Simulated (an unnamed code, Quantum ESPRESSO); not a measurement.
# RbCdF3 (Pm-3m): Raman and infrared activity

Aim: Raman and infrared lines of RbCdF3 (Pm-3m).

Method: DFT LDA, scalar-relativistic, plane waves, PseudoDojo norm-conserving pseudopotentials, in Quantum ESPRESSO 8.0 development, patched.

## Step 1: The starting structure

The structure is cubic, space group Pm-3m (No. 221). The conventional cell has a = 4.425 Å, b = 4.425 Å, c = 4.425 Å, α = 90.00°, β = 90.00°, γ = 90.00°. Nearest to Rb lie 12 F at 3.13 Å. Cd has 6 F at 2.21 Å nearest. F has 2 Cd at 2.21 Å and 4 Rb at 3.13 Å nearest. Farther neighbours and most contacts between anions are not listed.

## Step 2: A probe with smearing

A cheap run with smearing and empty bands tells whether the crystal has a gap, which decides between fixed occupations and smearing later on.

The input, probe.in:

```
&control
   calculation = 'scf'
   prefix = 'x'
   outdir = './tmp'
   pseudo_dir = './pseudo'
   tprnfor = .true.
   tstress = .true.
   verbosity = 'high'
/
&system
   ibrav = 0
   nat = 5
   ntyp = 3
   ecutwfc = 94.0
   occupations = 'smearing'
   smearing = 'gaussian'
   degauss = 0.01
/
&electrons
   conv_thr = 1.0d-07
   mixing_beta = 0.7
   electron_maxstep = 100
/
ATOMIC_SPECIES
 Rb     85.4678  Rb.upf
 Cd    112.4140  Cd.upf
 F      18.9984  F.upf
CELL_PARAMETERS angstrom
     4.424980730    0.000000000    0.000000000
     0.000000000    4.424980730    0.000000000
     0.000000000    0.000000000    4.424980730
ATOMIC_POSITIONS crystal
 Rb     0.000000000   0.000000000   0.000000000
 Cd     0.500000000   0.500000000   0.500000000
 F      0.000000000   0.500000000   0.500000000
 F      0.500000000   0.000000000   0.500000000
 F      0.500000000   0.500000000   0.000000000
K_POINTS automatic
 4 4 4 0 0 0
```

Command:

```
OMP_NUM_THREADS=1 mpirun -n 8 pw.x -nk 8 -in probe.in > probe.out
```

Log:

```text
[banners, grids, parts of the stress and lines that vanish by symmetry left out]
Program PWSCF v.8.0dev
     In Cd.upf r*V + 2Z of the local potential adds  1.5E-02 Ry bohr^3 between 6 and 10 bohr.
     Times the mean valence density, that enters the energy per atom
[...]
kinetic-energy cutoff     =      94.0000  Ry
     charge density cutoff     =     376.0000  Ry
     scf convergence threshold =      1.0E-07
[...]
Exchange-correlation= SLA-PW-NOGX-NOGC
                           (   1   4   0   0   0   0   0)
[...]
48 Sym. Ops., with inversion, found
[...]
(     0          1          0      )
                  (     0          0          1      )
[...]
(  0.0000000  1.0000000  0.0000000 )
                  (  0.0000000  0.0000000  1.0000000 )
[...]
(     0         -1          0      )
[...]
( -1.0000000  0.0000000  0.0000000 )
                  (  0.0000000  1.0000000  0.0000000 )
[...]
number of k points=    10  Gaussian smearing, width (Ry)=  0.0100
[...]
End of self-consistent calculation
[...]
the Fermi energy is     5.6911 ev
!    total energy              =    -552.62487593 Ry
[...]
convergence has been achieved in   8 iterations
[...]
atom    1 type  1   force =     0.00000000    0.00000000    0.00000000
     atom    2 type  2   force =     0.00000000    0.00000000    0.00000000
     atom    3 type  3   force =     0.00000000    0.00000000    0.00000000
     atom    4 type  3   force =     0.00000000    0.00000000    0.00000000
     atom    5 type  3   force =     0.00000000    0.00000000    0.00000000
[...]
Total force =     0.000000     Total SCF correction =     0.000000
[...]
total   stress  (Ry/bohr**3)                   (kbar)     P=      -44.41
[...]
XML data file, charge density, pseudopotentials, collected wavefunctions

   JOB DONE.
```

It took 9.1 s on 8 MPI ranks of Arm Neoverse V2, shared host.

Numbers from this step:

| Item | Value |
| --- | --- |
| volume per atom | 17.33 Å³ |
| pressure | -4.441 GPa |
| gap on the k-mesh | 2.919 eV |

A gap of 2.9 eV opens on this mesh, so the crystal is taken as an insulator; the start stands at -4.4 GPa.

## Step 3: Relaxation

Frequencies change by per cents with a per cent of volume, so the structure is first brought to rest at this level of theory.

relax.in, as its differences from probe.in of step 2:

```diff
@@ -1,3 +1,3 @@
 &control
-   calculation = 'scf'
+   calculation = 'vc-relax'
    prefix = 'x'
@@ -7,3 +7,5 @@
    tstress = .true.
-   verbosity = 'high'
+   forc_conv_thr = 2.0d-05
+   etot_conv_thr = 1.0d-07
+   nstep = 40
 /
@@ -14,10 +16,14 @@
    ecutwfc = 94.0
-   occupations = 'smearing'
-   smearing = 'gaussian'
-   degauss = 0.01
+   occupations = 'fixed'
+   nbnd = 27
 /
 &electrons
-   conv_thr = 1.0d-07
+   conv_thr = 1.0d-11
    mixing_beta = 0.7
    electron_maxstep = 100
+/
+&ions
+/
+&cell
+   press_conv_thr = 0.2
 /
```

Command:

```
OMP_NUM_THREADS=1 mpirun -n 8 pw.x -nk 8 -in relax.in > relax.out
```

Log:

```text
[banners, grids, parts of the stress and lines that vanish by symmetry left out]
[banner, memory and clock lines left out]
Program PWSCF v.8.0dev

[...]
kinetic-energy cutoff     =      94.0000  Ry
     charge density cutoff     =     376.0000  Ry
     scf convergence threshold =      1.0E-11
[...]
energy convergence thresh.=      1.0E-07
     force convergence thresh. =      2.0E-05
     press convergence thresh. =      2.0E-01
     Exchange-correlation= SLA-PW-NOGX-NOGC
                           (   1   4   0   0   0   0   0)
[...]
48 Sym. Ops., with inversion, found
[...]
number of k points=    10
[...]
End of self-consistent calculation
[...]
highest occupied, lowest unoccupied level (ev):     4.0125    6.9319
!    total energy              =    -552.62487593 Ry
[...]
convergence has been achieved in  12 iterations
[...]
atom    1 type  1   force =     0.00000000    0.00000000    0.00000000
     atom    2 type  2   force =     0.00000000    0.00000000    0.00000000
     atom    3 type  3   force =     0.00000000    0.00000000    0.00000000
     atom    4 type  3   force =     0.00000000    0.00000000    0.00000000
     atom    5 type  3   force =     0.00000000    0.00000000    0.00000000
     Total force =     0.000000     Total SCF correction =     0.000000
[...]
total   stress  (Ry/bohr**3)                   (kbar)     P=      -44.44
[...]
number of bfgs steps    =   0
[...]
CELL_PARAMETERS (angstrom)
[...]
ATOMIC_POSITIONS (crystal)
Rb               0.0000000000        0.0000000000        0.0000000000
Cd               0.5000000000        0.5000000000        0.5000000000
F                0.0000000000        0.5000000000        0.5000000000
F                0.5000000000        0.0000000000        0.5000000000
[...]
New effective cutoffs (rho, wfc):  381.19   95.37
[...]
End of self-consistent calculation
[...]
highest occupied, lowest unoccupied level (ev):     4.3614    7.3034
!    total energy              =    -552.62826208 Ry
[...]
convergence has been achieved in   8 iterations
[...]
atom    1 type  1   force =     0.00000000    0.00000000    0.00000000
     atom    2 type  2   force =     0.00000000    0.00000000    0.00000000
     atom    3 type  3   force =     0.00000000    0.00000000    0.00000000
     atom    4 type  3   force =     0.00000000    0.00000000    0.00000000
     atom    5 type  3   force =     0.00000000    0.00000000    0.00000000
     Total force =     0.000000     Total SCF correction =     0.000000
[...]
total   stress  (Ry/bohr**3)                   (kbar)     P=      -31.04
[...]
number of bfgs steps    =   1
[...]
CELL_PARAMETERS (angstrom)
[...]
ATOMIC_POSITIONS (crystal)
[...]
New effective cutoffs (rho, wfc):  390.05   97.59
[...]
End of self-consistent calculation
[...]
highest occupied, lowest unoccupied level (ev):     4.9124    7.8852
!    total energy              =    -552.63086611 Ry
[...]
convergence has been achieved in  10 iterations
[...]
atom    1 type  1   force =     0.00000000    0.00000000    0.00000000
     atom    2 type  2   force =     0.00000000    0.00000000    0.00000000
     atom    3 type  3   force =     0.00000000    0.00000000    0.00000000
     atom    4 type  3   force =     0.00000000    0.00000000    0.00000000
[...]
Total force =     0.000000     Total SCF correction =     0.000000
[...]
total   stress  (Ry/bohr**3)                   (kbar)     P=       -7.79
[...]
number of bfgs steps    =   2
[...]
CELL_PARAMETERS (angstrom)
[...]
ATOMIC_POSITIONS (crystal)
[...]
New effective cutoffs (rho, wfc):  392.99   98.32
[...]
End of self-consistent calculation
[...]
highest occupied, lowest unoccupied level (ev):     5.0987    8.0808
!    total energy              =    -552.63101761 Ry
[...]
convergence has been achieved in   9 iterations
[...]
Total force =     0.000000     Total SCF correction =     0.000000
[...]
total   stress  (Ry/bohr**3)                   (kbar)     P=        0.68
[...]
number of bfgs steps    =   3
[...]
CELL_PARAMETERS (angstrom)
[...]
ATOMIC_POSITIONS (crystal)
[...]
New effective cutoffs (rho, wfc):  392.75   98.26
[...]
End of self-consistent calculation
[...]
highest occupied, lowest unoccupied level (ev):     5.0838    8.0651
!    total energy              =    -552.63101873 Ry
[...]
convergence has been achieved in   8 iterations
[...]
Total force =     0.000000     Total SCF correction =     0.000000
[...]
total   stress  (Ry/bohr**3)                   (kbar)     P=       -0.01
[...]
number of bfgs steps    =   4
[...]
small trust_radius: resetting bfgs history
[...]
CELL_PARAMETERS (angstrom)
[...]
ATOMIC_POSITIONS (crystal)
[...]
New effective cutoffs (rho, wfc):  392.76   98.26
[...]
End of self-consistent calculation
[...]
highest occupied, lowest unoccupied level (ev):     5.0839    8.0652
!    total energy              =    -552.63101873 Ry
[...]
convergence has been achieved in   3 iterations
[...]
atom    3 type  3   force =     0.00000000    0.00000000    0.00000000
     atom    4 type  3   force =     0.00000000    0.00000000    0.00000000
     atom    5 type  3   force =     0.00000000    0.00000000    0.00000000
     Total force =     0.000000     Total SCF correction =     0.000000
[...]
total   stress  (Ry/bohr**3)                   (kbar)     P=       -0.01
[...]
bfgs converged in   6 scf cycles and   5 bfgs steps
[...]
End of BFGS Geometry Optimization
     Final enthalpy           =    -552.6310187260 Ry
     File ./tmp/x.bfgs deleted, as requested
[...]
CELL_PARAMETERS (angstrom)
[...]
ATOMIC_POSITIONS (crystal)
[...]
F                0.5000000000        0.0000000000        0.5000000000
F                0.5000000000        0.5000000000        0.0000000000
[...]
Final scf calculation at the relaxed structure.
[...]
kinetic-energy cutoff     =      94.0000  Ry
     charge density cutoff     =     376.0000  Ry
     scf convergence threshold =      1.0E-13
[...]
press convergence thresh. =      2.0E-01
     Exchange-correlation= SLA-PW-NOGX-NOGC
                           (   1   4   0   0   0   0   0)
[...]
48 Sym. Ops., with inversion, found
[...]
number of k points=    10
[...]
End of self-consistent calculation
[...]
highest occupied, lowest unoccupied level (ev):     5.0838    8.0653
!    total energy              =    -552.63064645 Ry
[...]
convergence has been achieved in  13 iterations
[...]
atom    1 type  1   force =     0.00000000    0.00000000    0.00000000
     atom    2 type  2   force =     0.00000000    0.00000000    0.00000000
     atom    3 type  3   force =     0.00000000    0.00000000    0.00000000
     atom    4 type  3   force =     0.00000000    0.00000000    0.00000000
     atom    5 type  3   force =     0.00000000    0.00000000    0.00000000
     Total force =     0.000000     Total SCF correction =     0.000000
[...]
total   stress  (Ry/bohr**3)                   (kbar)     P=       -1.37
[...]
XML data file, charge density, pseudopotentials, collected wavefunctions
```

It took 59 s on 8 MPI ranks.

Step by step:

```
step  energy less that of the first step (eV)  largest force (eV/Å)  pressure (GPa)  volume (Å³)
   1                                   0.0000                0.0000           -4.44        86.64
   2                                  -0.0461                0.0000           -3.10        84.69
   3                                  -0.0815                0.0000           -0.78        81.83
   4                                  -0.0836                0.0000            0.07        80.91
   5                                  -0.0836                0.0000            0.00        80.98
   6                                  -0.0836                0.0000            0.00        80.98
   7                                  -0.0785                0.0000           -0.14        80.98
```

| conventional cell, symmetrised | before | after | change |
| --- | --- | --- | --- |
| a (Å) | 4.425 | 4.326 | -2.2 % |
| b (Å) | 4.425 | 4.326 | -2.2 % |
| c (Å) | 4.425 | 4.326 | -2.2 % |
| volume (Å³/atom) | 17.33 | 16.20 | -6.5 % |

The relaxed structure:

```xyz
5
Lattice="4.3264 0.0000 0.0000 0.0000 4.3264 0.0000 0.0000 0.0000 4.3264" Properties=species:S:1:pos:R:3 pbc="T T T"
Rb    0.0000    0.0000    0.0000
Cd    2.1632    2.1632    2.1632
F     0.0000    2.1632    2.1632
F     2.1632    0.0000    2.1632
F     2.1632    2.1632    0.0000
```

The last row of the table of steps is pw.x's closing run on a basis chosen anew for the final cell, so its energy can jump.

Numbers from this step:

```yaml
volume_per_atom: 16.20 Å³
pressure: -0.137 GPa
gap_on_the_k_mesh: 2.982 eV
```

The volume changes by -6.5 % from the cell with which this run began.

## Step 4: Self-consistent run for the response

The response is built on this ground state, so it is converged far tighter than an energy would need. With a gap, occupations are fixed, which also allows the response to an electric field.

The input, scf.in:

```
&control
   calculation = 'scf'
   prefix = 'x'
   outdir = './tmp'
   pseudo_dir = './pseudo'
   tprnfor = .true.
   tstress = .true.
/
&system
   ibrav = 0
   nat = 5
   ntyp = 3
   ecutwfc = 94.0
   occupations = 'fixed'
   nbnd = 27
/
&electrons
   conv_thr = 1.0d-12
   mixing_beta = 0.7
   electron_maxstep = 100
/
ATOMIC_SPECIES
 Rb     85.4678  Rb.upf
 Cd    112.4140  Cd.upf
 F      18.9984  F.upf
CELL_PARAMETERS angstrom
     4.326434614    0.000000000    0.000000000
     0.000000000    4.326434614    0.000000000
     0.000000000    0.000000000    4.326434614
ATOMIC_POSITIONS crystal
 Rb     0.000000000   0.000000000   0.000000000
 Cd     0.500000000   0.500000000   0.500000000
 F      0.000000000   0.500000000   0.500000000
 F      0.500000000   0.000000000   0.500000000
 F      0.500000000   0.500000000   0.000000000
K_POINTS automatic
 4 4 4 0 0 0
```

Command:

```
OMP_NUM_THREADS=1 mpirun -n 8 pw.x -nk 8 -in scf.in > scf.out
```

Log:

```text
[banners, grids, parts of the stress and lines that vanish by symmetry left out]
[banner, memory and clock lines left out]
Program PWSCF v.8.0dev

[...]
kinetic-energy cutoff     =      94.0000  Ry
     charge density cutoff     =     376.0000  Ry
     scf convergence threshold =      1.0E-12
[...]
Exchange-correlation= SLA-PW-NOGX-NOGC
                           (   1   4   0   0   0   0   0)
[...]
48 Sym. Ops., with inversion, found
[...]
number of k points=    10
[...]
End of self-consistent calculation
[...]
highest occupied, lowest unoccupied level (ev):     5.0838    8.0653
!    total energy              =    -552.63064645 Ry
[...]
convergence has been achieved in  12 iterations
[...]
atom    1 type  1   force =     0.00000000    0.00000000    0.00000000
     atom    2 type  2   force =     0.00000000    0.00000000    0.00000000
     atom    3 type  3   force =     0.00000000    0.00000000    0.00000000
     atom    4 type  3   force =     0.00000000    0.00000000    0.00000000
     atom    5 type  3   force =     0.00000000    0.00000000    0.00000000
     Total force =     0.000000     Total SCF correction =     0.000000
[...]
total   stress  (Ry/bohr**3)                   (kbar)     P=       -1.37
[...]
XML data file, charge density, pseudopotentials, collected wavefunctions
```

Wall time 11 s (8 MPI ranks).

The cell stands at -0.14 GPa, close enough for phonons.

[end of part 1 of 3]

[Host names and launcher messages were left out of these logs when they were recorded.]

[Logs are printed without paths, hosts, clocks, repeated set-up lines and the standing remarks that a program may print on its own settings, such as how far it seeks lower states.]

[Hosts, paths, dates, database ids (printed as entryN), source tags and the programs' standing remarks are cut or masked in the printed files.]
